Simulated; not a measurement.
## TaN, mode at q = (0.25, -0.5, -0.25) of 179.3i cm⁻¹, pattern of space group no. 121: energy from the parent against largest atomic shift, fitted and tested on a withheld row

System: TaN, mode at q = (0.25, -0.5, -0.25) of 179.3i cm⁻¹, pattern of space group no. 121, 4 Ta and 4 N in the cell. Cell as run: a = 4.375, b = 4.375, c = 5.358 Å, angles 65.9, 65.9, 90.0°, 8 atoms. From the study “What TaN (Fm-3m) distorts into”.

Method: DFT PBEsol, scalar-relativistic, plane waves, PAW; PAW set soft_1. Settings shared by all rows: cutoff 420 eV, Methfessel-Paxton occupations, smearing width 0.2 eV. Each path keeps the symmetry of its pattern, so a lower phase may lie along a pattern not tried. Spin-orbit coupling is left out, which can matter for the heavy elements here.

The table, with one value held back:

```tsv
largest atomic shift (Å)	energy from the parent (meV/atom)
0	0.0
0.04	-3.7
0.08	-10.8
0.14	-17.9
0.22	?
0.32	94.6
```

**Question.** Choose a law, fit it, and give the withheld energy from the parent (largest atomic shift = 0.22 Å).

**Law.** Measured from the parent, where it is zero, the energy is expanded in even powers of the amplitude, as for a mode whose two signs are alike. In symbols, E = c2 u² + c4 u⁴ + c6 u⁶, with energy from the parent in meV/atom.

**Fit.** Least squares on 4 rows gives c2 = -2150.01, c4 = 70981 and c6 = -400030.

```tsv
largest atomic shift (Å)	computed	fit	computed − fit
0.04	-3.7	-3.26	-0.44
0.08	-10.8	-10.96	0.16
0.14	-17.9	-17.88	-0.02
0.32	94.6	94.60	0.00
```

The quadratic term is negative, so the parent is unstable along this mode; the fit's minimum lies at u = 0.134 Å, 18 meV/atom down.

**Prediction.** At largest atomic shift = 0.22 Å the law predicts 16.86 meV/atom. The computed value is -2.3 meV/atom, 19.16 below the prediction. The row lies between fitted rows, so this is an interpolation.

So the prediction fails: the law follows the fitted rows but not this one.

Measured cost of this study's runs, whether or not they are used above (PBEsol, TaN, cutoff 420 eV), all on 4 threads of Arm Neoverse V1, shared host:

| run | atoms | k-mesh | q-mesh | runs | wall time |
| --- | --- | --- | --- | --- | --- |
| SCF | 2 | 8×8×8 | – | 1 | 0.49 s |
| cell relaxation | 2 | 16×16×16 | – | 2 | 2.2 to 4 s each |
| DFPT phonons | 2 | 16×16×16 | – | 1 | 8.8 s |
| DFPT phonons | 2 | 16×16×16 | 4×4×4 | 1 | 4.2 min |
| SCF | 4 | 14×14×10 | – | 6 | 2.8 to 3.6 s each |
| cell relaxation | 4 | 14×14×10 | – | 2 | 9.1 to 32 s each |
| DFPT phonons | 4 | 14×14×10 | – | 1 | 48 s |
| SCF | 8 | 10×10×10 | – | 18 | 6.2 to 11 s each |
| cell relaxation | 8 | 10×10×10 | – | 3 | 22 s to 2.8 min each |
| cell relaxation | 8 | 12×12×12 | – | 1 | 2.6 min |
| DFPT phonons | 8 | 12×12×12 | – | 1 | 7.6 min |
| DFPT phonons | 8 | 10×10×10 | – | 1 | 7.1 min |

[Logs are printed without paths, hosts, clocks, repeated set-up lines and the standing remarks that a program may print on its own settings, such as how far it seeks lower states.]

[Hosts, paths, dates, database ids (printed as entryN), source tags and the programs' standing remarks are cut or masked in the printed files.]
